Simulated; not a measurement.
## A ladder of settings on generalised stacking fault on (110) of BePd (80 atoms)

Aim: see how far forces, energy and pressure of generalised stacking fault on (110) of BePd (80 atoms) move when the settings change, and what each change costs. A setting counts as converged where the r.m.s. difference of forces stays under 1 % of the r.m.s. force.

Method: Kohn-Sham DFT, PBE, PAW (set soft_2), plane waves.

## (1) The structure

The cell holds 80 atoms: 40 Be and 40 Pd. Cell: a = 5.626 Å, b = 7.956 Å, c = 19.896 Å, α = 90.0°, β = 88.6°, γ = 90.0°. It derives from BePd (CsCl-type). CsCl-type BePd (a = 2.813 Å), cell with z along [110], 2 x 2 x 5 periods; the third cell vector is tilted by 0.167 of [001] and lengthened by 0 Å, so the cell holds one fault; displaced by a Gaussian of 0.01 Å.

Limits known from the start: The cell is under 6 Å thick along one periodic direction, so every atom has periodic images of itself close by, which move with it. The host structure and its lattice constant were typed by rule, without a check against the phase diagram.

## (2) Plane-wave single point

The first run fixes the reference, at a cutoff of 420 eV.

The input, input.yaml:

```yaml
crystal:
  lattice:
    - [5.626, 0.0, 0.0]
    - [0.0, 7.95637, 0.0]
    - [0.46881, 0.0, 19.89091]
  atoms:
    - { symbol: Be, position: [0.91871, 0.00027, 0.99902] }
    - { symbol: Pd, position: [0.24191, 0.99952, 0.09869] }
    - { symbol: Be, position: [0.41558, 0.99772, 0.00056] }
    - { symbol: Pd, position: [0.74109, 0.99882, 0.0999] }
    - { symbol: Be, position: [0.91389, 0.50274, 0.99906] }
    - { symbol: Pd, position: [0.24086, 0.5016, 0.099] }
    - { symbol: Be, position: [0.41819, 0.4996, 0.99955] }
    - { symbol: Pd, position: [0.74164, 0.50184, 0.09976] }
    - { symbol: Be, position: [0.98738, 0.24887, 0.09917] }
    - { symbol: Pd, position: [0.23156, 0.24839, 0.19966] }
    - { symbol: Be, position: [0.4897, 0.24766, 0.10009] }
    - { symbol: Pd, position: [0.73276, 0.25202, 0.19958] }
    - { symbol: Be, position: [0.98385, 0.99955, 0.19892] }
    - { symbol: Pd, position: [0.22374, 0.00195, 0.29996] }
    - { symbol: Be, position: [0.48123, 0.99874, 0.19967] }
    - { symbol: Pd, position: [0.72454, 0.99863, 0.29885] }
    - { symbol: Be, position: [0.992, 0.75026, 0.09987] }
    - { symbol: Pd, position: [0.23408, 0.74929, 0.19993] }
    - { symbol: Be, position: [0.49128, 0.74924, 0.0994] }
    - { symbol: Pd, position: [0.73335, 0.74921, 0.19987] }
    - { symbol: Be, position: [0.9843, 0.49986, 0.19955] }
    - { symbol: Pd, position: [0.2225, 0.50009, 0.29973] }
    - { symbol: Be, position: [0.48441, 0.4995, 0.19923] }
    - { symbol: Pd, position: [0.72266, 0.49756, 0.2991] }
    - { symbol: Be, position: [0.97523, 0.2509, 0.29945] }
    - { symbol: Pd, position: [0.21695, 0.25171, 0.39936] }
    - { symbol: Be, position: [0.47494, 0.24974, 0.30036] }
    - { symbol: Pd, position: [0.71862, 0.25026, 0.3997] }
    - { symbol: Be, position: [0.96726, 0.99953, 0.39973] }
    - { symbol: Pd, position: [0.20897, 0.99969, 0.49944] }
    - { symbol: Be, position: [0.46807, 0.9998, 0.40005] }
    - { symbol: Pd, position: [0.70653, 0.99948, 0.49976] }
    - { symbol: Be, position: [0.97367, 0.74866, 0.29972] }
    - { symbol: Pd, position: [0.21958, 0.75219, 0.39898] }
    - { symbol: Be, position: [0.47874, 0.75156, 0.29976] }
    - { symbol: Pd, position: [0.71914, 0.74824, 0.39979] }
    - { symbol: Be, position: [0.96628, 0.50156, 0.39921] }
    - { symbol: Pd, position: [0.20713, 0.49955, 0.49931] }
    - { symbol: Be, position: [0.4693, 0.49991, 0.3998] }
    - { symbol: Pd, position: [0.70696, 0.50109, 0.49894] }
    - { symbol: Be, position: [0.95923, 0.24976, 0.49933] }
    - { symbol: Pd, position: [0.19953, 0.24995, 0.59953] }
    - { symbol: Be, position: [0.45459, 0.24911, 0.50015] }
    - { symbol: Pd, position: [0.69972, 0.25142, 0.59941] }
    - { symbol: Be, position: [0.95037, 0.00021, 0.59872] }
    - { symbol: Pd, position: [0.19171, 0.99969, 0.69931] }
    - { symbol: Be, position: [0.44962, 0.00073, 0.59911] }
    - { symbol: Pd, position: [0.69162, 0.00035, 0.70007] }
    - { symbol: Be, position: [0.95908, 0.75073, 0.49963] }
    - { symbol: Pd, position: [0.20031, 0.7509, 0.59949] }
    - { symbol: Be, position: [0.45905, 0.74847, 0.50024] }
    - { symbol: Pd, position: [0.69859, 0.75183, 0.59888] }
    - { symbol: Be, position: [0.94832, 0.49939, 0.59911] }
    - { symbol: Pd, position: [0.19212, 0.49957, 0.69905] }
    - { symbol: Be, position: [0.44867, 0.50152, 0.59953] }
    - { symbol: Pd, position: [0.69357, 0.50098, 0.69956] }
    - { symbol: Be, position: [0.94287, 0.25053, 0.70023] }
    - { symbol: Pd, position: [0.18341, 0.25085, 0.7988] }
    - { symbol: Be, position: [0.44164, 0.25239, 0.69968] }
    - { symbol: Pd, position: [0.68486, 0.24951, 0.80003] }
    - { symbol: Be, position: [0.93237, 0.00168, 0.79928] }
    - { symbol: Pd, position: [0.17603, 0.00013, 0.89897] }
    - { symbol: Be, position: [0.43091, 0.99838, 0.79997] }
    - { symbol: Pd, position: [0.67097, 0.99848, 0.89981] }
    - { symbol: Be, position: [0.94313, 0.7493, 0.6999] }
    - { symbol: Pd, position: [0.18361, 0.75012, 0.79935] }
    - { symbol: Be, position: [0.44234, 0.74919, 0.69851] }
    - { symbol: Pd, position: [0.68285, 0.7481, 0.79856] }
    - { symbol: Be, position: [0.93532, 0.49942, 0.79875] }
    - { symbol: Pd, position: [0.17668, 0.49958, 0.89919] }
    - { symbol: Be, position: [0.43067, 0.49778, 0.79971] }
    - { symbol: Pd, position: [0.67346, 0.50029, 0.89926] }
    - { symbol: Be, position: [0.92321, 0.24973, 0.89988] }
    - { symbol: Pd, position: [0.16538, 0.2494, 0.99905] }
    - { symbol: Be, position: [0.42544, 0.24971, 0.89931] }
    - { symbol: Pd, position: [0.66771, 0.24969, 0.99952] }
    - { symbol: Be, position: [0.92559, 0.75024, 0.89841] }
    - { symbol: Pd, position: [0.1676, 0.75022, 0.0001] }
    - { symbol: Be, position: [0.42835, 0.75146, 0.89852] }
    - { symbol: Pd, position: [0.66533, 0.74853, 0.99856] }
kpoints:
  mp_grid: { grid: [4, 3, 1] }
hamiltonian:
  xc: pbe
scf:
  occupations: { method: methfessel_paxton, width: 0.15 }
output:
  forces: true
  stress: true
  populations: true
  dos:
    method: { smearing: { sigma: 0.1 } }
    de: 0.1
    projected: { site_lists: { Be: [Be], Pd: [Pd] } }
  eigenvalues: true
  write_density: true
  write_potential: true
  volumetric_format: npy
  elf: true
```

Run with:

```sh
$ dft run input.yaml --threads 4 --pin off --max-ram 8192MiB --backend cpu --events-out ev --progress --plain --runs-dir out
```

Numbers of over 12 decimals in the logs are rounded to 6 here.

The log of the run:

```text
Engine: dft, aarch64-unknown-linux-gnu
Pseudopotentials: kind: paw
Pseudopotential: Be, paw, valence charge 2, recommended cutoff 420 eV (normal), Be.paw
Pseudopotential: Pd, paw, valence charge 18, recommended cutoff 420 eV (normal), Pd.paw
[... 5 lines on functional and potentials left out ...]
Crystal: 80 atoms, lattice volume = 890.368 Å³
Basis set: ecut = 420 eV, 17393 PW (Γ), exchange–correlation on 80×108×270 points (8 copies of the dense FFT grid, shifted against one another)
Bands: 480, of which v1, the nominal top of the filled ones, is band 400 counted from 1 (399 counted from 0)
Symmetry: 1 space group operations
Space group: P1 (ITA 1), of the structure as read, at distance tolerance 9.6e-5 Å
k-points: 7 of 12 (time reversal used)
[... 5 lines on functional and potentials left out ...]
Initial density: superposition of atomic densities (neutral atoms: chi_scale 0, normalization atom), corrected by the library's trained network
Initial wavefunctions: pseudopotential atomic-orbital guess
Functional: x = pbe(κ = 0.804, μ = 0.219515), c = pbe(β = 0.066725)
SCF iter   1: F=—  HF=-282669.631630 eV  |F-HF|=—  |Δ(HF+E_count)|=         —  Δρ=3.21e-3  dr2=1.03e-1  ethr=1.77e-3  ⟨swp⟩=5.0  Hψ=12060  notcnv=0  defer=135
preconditioner: auto → Kerker (q_TF=auto, 2.680 Å⁻¹)  [metal: Δε(μ)=0.007 eV  Ē_g=8.062 eV  σ=0.150 eV  W_gap=0.04  n_scr=286 (ndim 8)  ℏωp=27.3 eV  f_vac=0.000  D(μ)=46.29/eV (n_scr^D=434)]
SCF iter   2: F=—  HF=-282669.624329 eV  |F-HF|=—  |Δ(HF+E_count)|=   7.30e-3  S|Δr|=    0.00e0  Δρ=1.64e-3  dr2=3.51e-2  ethr=1.28e-5  ⟨swp⟩=2.1  Hψ=4323  notcnv=0  defer=143
SCF iter   3: F=—  HF=-282669.620816 eV  |F-HF|=—  |Δ(HF+E_count)|=   3.51e-3  S|Δr|=    0.00e0  Δρ=2.70e-4  dr2=2.58e-3  ethr=4.39e-6  ⟨swp⟩=2.0  Hψ=4495  notcnv=0  defer=143
SCF iter   4: F=—  HF=-282669.620661 eV  |F-HF|=—  |Δ(HF+E_count)|=   1.55e-4  S|Δr|=    0.00e0  Δρ=7.19e-5  dr2=2.46e-4  ethr=3.23e-7  ⟨swp⟩=2.0  Hψ=3035  notcnv=0  defer=143
SCF iter   5: F=—  HF=-282669.620649 eV  |F-HF|=—  |Δ(HF+E_count)|=   1.27e-5  S|Δr|=    0.00e0  Δρ=3.31e-5  dr2=4.47e-5  ethr=3.07e-8  ⟨swp⟩=2.7  Hψ=4665  notcnv=0  defer=143
SCF iter   6: F=—  HF=-282669.621154 eV  |F-HF|=—  |Δ(HF+E_count)|=   5.06e-4  S|Δr|=    0.00e0  Δρ=1.07e-5  dr2=2.01e-6  ethr=5.58e-9  ⟨swp⟩=2.0  Hψ=3094  notcnv=0  defer=143
SCF iter   7: F=—  HF=-282669.621154 eV  |F-HF|=—  |Δ(HF+E_count)|=   2.59e-7  S|Δr|=    0.00e0  Δρ=3.29e-6  dr2=2.57e-7  ethr=2.51e-10  ⟨swp⟩=2.3  Hψ=4773  notcnv=0  defer=143
SCF iter   8: F=-282669.621154 eV  HF=-282669.621154 eV  |F-HF|=5.06e-9  |Δ(HF+E_count)|=   2.37e-8  S|Δr|=    0.00e0  Δρ=8.23e-7  dr2=6.68e-9  ethr=1.25e-11  ⟨swp⟩=14.4  Hψ=23335  notcnv=0
SCF 1 converged in 8 iterations: F = -282669.621154 eV  dr2 = 6.68e-9
  greatest PAW one-centre occupation: 0.999 electrons in one spin orbital (limit 2), on the Pd atom at site 1 (counted from 0), in its partial waves of l = 0
SCF converged after 8 iterations
Stability not checked: this state was not tested for a lower state beside it, because cold or Methfessel-Paxton smearing, or corrected tetrahedra, fill the levels in a way that the test cannot read (fill_not_monotonic; see scf.lower_state_search)
Free energy (F): -282669.621154 eV
Harris-Foulkes:  -282669.621154 eV  (|F-HF|=5.06e-9)
Internal energy: -282669.549103 eV  (E = F + TS)
E sigma→0 (E₀):  -282669.603141 eV
Entropy (-TS):   -0.072051 eV (-0.901 meV/atom)
Fermi energy:    16.932525 eV
Step filling:    the computed levels leave a gap of 0.0072 eV = 0.0 smearing widths at the electron count; against every level under it full and every level over it empty, smearing changes F+E_penalty+E_count by -25.077 meV and its σ→0 estimate by -7.064 meV
--- Per-component energies (eV) ---
  E_band       = -7602.993577
  E_kinetic    = 21374.545089
  E_local      = -88190.731515  (includes V_loc(G=0)·N_el)
  E_nonlocal   = 8794.151446
  E_hartree    = 36489.966692
  E_xc         = -7578.216087
  E_vxc        = -9354.476295  (∫ρ·V_xc dr)
  E_paw        = -152367.860147  (= ΣΔE_a)
  E_vpaw       = -13206.444611  (= ΣTr[D̂ρ^β])
  E_aug_tail   = 0.008908  (compensation charges beyond the density's cutoff)
  E_ewald      = -101191.413489
  E_smearing   = -0.072051  (= −TS)
  E_closure    = 0.000000  (closes the sum)
  Σ components = -282669.621154   (vs F -282669.621154, Δ=0.00e0)
--- Forces (eV/Å), atoms counted from 1 ---
  atom   1  Be     0.42716853    -0.03674248    -0.49762227
  atom   2  Pd    -0.58848806     0.02832574     0.58387638
  atom   3  Be     0.61397051     0.10346553    -0.81488764
  atom   4  Pd    -0.43677907    -0.00392378     0.17842258
  atom   5  Be     0.56832424    -0.12409500    -0.57915349
  atom   6  Pd    -0.44198646    -0.22302661     0.39837203
  atom   7  Be     0.49018966    -0.03155156    -0.61025854
  atom   8  Pd    -0.49021402    -0.13709155     0.20775143
  atom   9  Be    -0.42598539     0.04809880     0.56497930
  atom  10  Pd     0.07026255     0.11037904    -0.08269445
  atom  11  Be    -0.45103263     0.10890219     0.50340990
  atom  12  Pd    -0.03782748    -0.19459674    -0.04421287
  atom  13  Be    -0.09363629    -0.00303253     0.08351435
  atom  14  Pd     0.03291092    -0.10776858    -0.03809898
[...]
atom  79  Be    -0.05609294    -0.08193507     0.02100603
  atom  80  Pd     0.58546245     0.11143603    -0.15041340
  max |Σ_I F_I| component: 1.99e-5 eV/Å
--- Stress (GPa, compression-positive) ---
        4.744205       0.004940      -1.945450
        0.004940       2.277345       0.012284
       -1.945450       0.012284       3.321241
  P = ⅓ Tr σ = 3.4476 GPa (34.476 kbar)
--- Band table (eV; the first three rows and the last of 7) ---
  k-point 0: bands = ["-68.5426", "-68.5240", "-68.5156", "-68.5150", [... 464 levels ...], "23.1878", "23.2051", "23.2066", "23.2531", "23.2692", "23.3489", "23.4494", "23.4726", "23.6114", "23.6348", "23.6900", "23.7055"]
[...]
--- Löwdin populations: 80 sites ---
  site symbol       q [e]
     0     Be      1.3920
     1     Pd     17.6084
     2     Be      1.3934
[...]
79     Pd     17.6071
  spilling = 0.050238 (of n_electrons = 800.000000)
```

Elapsed: 4.4 min, on 4 threads of Arm Neoverse V1, shared host; peak memory 4.8 GiB; 18 min of CPU time.

The program notes that it cut back its work space to fit the memory limit.

The run gave:

| Quantity | Value |
| --- | --- |
| free energy | -282669.6212 eV |
| free energy per atom | -3533.3703 eV/atom |
| SCF cycles | 8 |
| pressure | 3.448 GPa |
| r.m.s. force component | 0.1922 eV/Å |
| longest force | 1.026 eV/Å |
| Fermi energy | 16.93 eV |
| levels partly filled by over 2 per cent | 44 |
| spilling of the projection | 0.05024 |

The r.m.s. force component of 0.19 eV/Å and the pressure of 3.4 GPa set the scale for the differences below.

## (3) Cutoff 500 eV

A higher cutoff tests whether the basis of the reference is converged. It goes from 420 to 500 eV.

input.yaml, the sections that differ from step 2:

```yaml
output:
  forces: true
  stress: true
  populations: true
  dos:
    method: { smearing: { sigma: 0.08 } }
    de: 0.1
    projected: { site_lists: { Be: [Be], Pd: [Pd] } }
  eigenvalues: true
basis:
  ecutwfc: "500 eV"
# crystal, kpoints, hamiltonian, scf: as in step 2
```

The log of the run:

```text
[...]
Crystal: 80 atoms, lattice volume = 890.368 Å³
Basis set: ecut = 500 eV, 22617 PW (Γ), exchange–correlation on 90×120×300 points (8 copies of the dense FFT grid, shifted against one another)
Bands: 480, of which v1, the nominal top of the filled ones, is band 400 counted from 1 (399 counted from 0)
Symmetry: 1 space group operations
[...]
k-points: 7 of 12 (time reversal used)
[...]
SCF iter   1: F=—  HF=-282669.728172 eV  |F-HF|=—  |Δ(HF+E_count)|=         —  Δρ=3.37e-3  dr2=1.05e-1  ethr=1.77e-3  ⟨swp⟩=5.0  Hψ=12060  notcnv=0  defer=145
[...]
SCF iter   7: F=—  HF=-282669.716666 eV  |F-HF|=—  |Δ(HF+E_count)|=   2.88e-7  S|Δr|=    0.00e0  Δρ=3.76e-6  dr2=2.84e-7  ethr=1.88e-10  ⟨swp⟩=2.0  Hψ=5137  notcnv=0  defer=146
SCF iter   8: F=-282669.716666 eV  HF=-282669.716666 eV  |F-HF|=8.32e-9  |Δ(HF+E_count)|=   2.65e-8  S|Δr|=    0.00e0  Δρ=1.15e-6  dr2=1.11e-8  ethr=1.25e-11  ⟨swp⟩=10.9  Hψ=14599  notcnv=0
SCF 1 converged in 8 iterations: F = -282669.716666 eV  dr2 = 1.11e-8
[...]
SCF converged after 8 iterations
[...]
Free energy (F): -282669.716666 eV
[...]
Internal energy: -282669.644631 eV  (E = F + TS)
E sigma→0 (E₀):  -282669.698657 eV
Entropy (-TS):   -0.072035 eV (-0.900 meV/atom)
Fermi energy:    16.931453 eV
[...]
Σ components = -282669.716666   (vs F -282669.716666, Δ=0.00e0)
--- Forces (eV/Å), atoms counted from 1 ---
  atom   1  Be     0.42707277    -0.03672643    -0.49717202
  atom   2  Pd    -0.58863806     0.02830162     0.58379950
  atom   3  Be     0.61382846     0.10342460    -0.81438719
  atom   4  Pd    -0.43696975    -0.00390557     0.17851242
[...]
atom  80  Pd     0.58555708     0.11136986    -0.15054577
  max |Σ_I F_I| component: 2.64e-5 eV/Å
--- Stress (GPa, compression-positive) ---
        4.727911       0.004929      -1.945642
        0.004929       2.260358       0.012279
       -1.945642       0.012279       3.302355
  P = ⅓ Tr σ = 3.4302 GPa (34.302 kbar)
--- Band table (eV; the first three rows and the last of 7) ---
[...]
--- Löwdin populations: 80 sites ---
  site symbol       q [e]
     0     Be      1.3920
     1     Pd     17.6087
     2     Be      1.3934
[...]
79     Pd     17.6073
  spilling = 0.050225 (of n_electrons = 800.000000)
```

Elapsed: 5.4 min, on 4 threads; peak memory 4.4 GiB; 21 min of CPU time.

Forces differ from the reference by 0.10 meV/Å r.m.s., 0.055 % of their size, well within a tolerance of 1 %; the energy by -1.2 meV/atom.

## (4) Functional BLYP

BLYP pairs Becke exchange with LYP correlation, a common choice for molecules and liquids; it tends to underbind solids.

This step: Kohn-Sham DFT, BLYP, PAW (set soft_2), plane waves.

Edit input.yaml of step 3 so:

```diff
@@ -10,3 +10,3 @@
 hamiltonian:
-  xc: pbe
+  xc: blyp
 scf:
@@ -16,3 +16,3 @@
   stress: true
-  populations: true
+  populations: intrinsic
   dos:
@@ -22,3 +22 @@
   eigenvalues: true
-basis:
-  ecutwfc: "500 eV"
```

The log of the run:

```text
[...]
Crystal: 80 atoms, lattice volume = 890.368 Å³
Basis set: ecut = 420 eV, 17393 PW (Γ), exchange–correlation on 80×108×270 points (8 copies of the dense FFT grid, shifted against one another)
Bands: 480, of which v1, the nominal top of the filled ones, is band 400 counted from 1 (399 counted from 0)
Symmetry: 1 space group operations
[...]
k-points: 7 of 12 (time reversal used)
[...]
SCF iter   1: F=—  HF=-283258.935730 eV  |F-HF|=—  |Δ(HF+E_count)|=         —  Δρ=1.05e-2  dr2=1.16e0  ethr=1.77e-3  ⟨swp⟩=5.0  Hψ=12092  notcnv=0  defer=134
[...]
SCF iter   7: F=—  HF=-283258.752521 eV  |F-HF|=—  |Δ(HF+E_count)|=   4.17e-7  S|Δr|=    0.00e0  Δρ=5.54e-6  dr2=4.13e-7  ethr=1.70e-9  ⟨swp⟩=2.0  Hψ=3010  notcnv=0  defer=148
SCF iter   8: F=-283258.752522 eV  HF=-283258.752522 eV  |F-HF|=5.95e-8  |Δ(HF+E_count)|=   9.60e-8  S|Δr|=    0.00e0  Δρ=1.57e-6  dr2=8.01e-8  ethr=1.25e-11  ⟨swp⟩=11.1  Hψ=16124  notcnv=0
SCF 1 converged in 8 iterations: F = -283258.752522 eV  dr2 = 8.01e-8
[...]
SCF converged after 8 iterations
[...]
Free energy (F): -283258.752522 eV
[...]
Internal energy: -283258.691451 eV  (E = F + TS)
E sigma→0 (E₀):  -283258.737254 eV
Entropy (-TS):   -0.061071 eV (-0.763 meV/atom)
Fermi energy:    17.432628 eV
[...]
Σ components = -283258.752522   (vs F -283258.752522, Δ=0.00e0)
--- Forces (eV/Å), atoms counted from 1 ---
  atom   1  Be     0.36936050    -0.03259933    -0.47145575
  atom   2  Pd    -0.47273838     0.03567618     0.54279185
  atom   3  Be     0.54210437     0.09522185    -0.76643093
  atom   4  Pd    -0.33141152    -0.00303954     0.16229394
[...]
atom  80  Pd     0.48871965     0.10133197    -0.13268890
  max |Σ_I F_I| component: 3.90e-5 eV/Å
--- Stress (GPa, compression-positive) ---
       11.796530       0.004167      -1.727189
        0.004167       8.918337       0.011996
       -1.727189       0.011996      10.108849
  P = ⅓ Tr σ = 10.2746 GPa (102.746 kbar)
--- Band table (eV; the first three rows and the last of 7) ---
[...]
--- intrinsic populations: 80 sites ---
  site symbol       q [e]
     0     Be      1.0789
     1     Pd     18.9383
     2     Be      1.0688
[...]
79     Pd     18.9419
  spilling = 0.000417 (of n_electrons = 800.000000)
```

Elapsed: 4.3 min, on 4 threads; peak memory 4.8 GiB.

Forces differ from the reference by 25 meV/Å r.m.s., 13 % of their size; the pressure by +6.8 GPa.

(Continued in part 2 of 2.)

[Logs are printed without paths, hosts, clocks, repeated set-up lines and the standing remarks that a program may print on its own settings, such as how far it seeks lower states.]

[Hosts, paths, dates, database ids (printed as entryN), source tags and the programs' standing remarks are cut or masked in the printed files.]
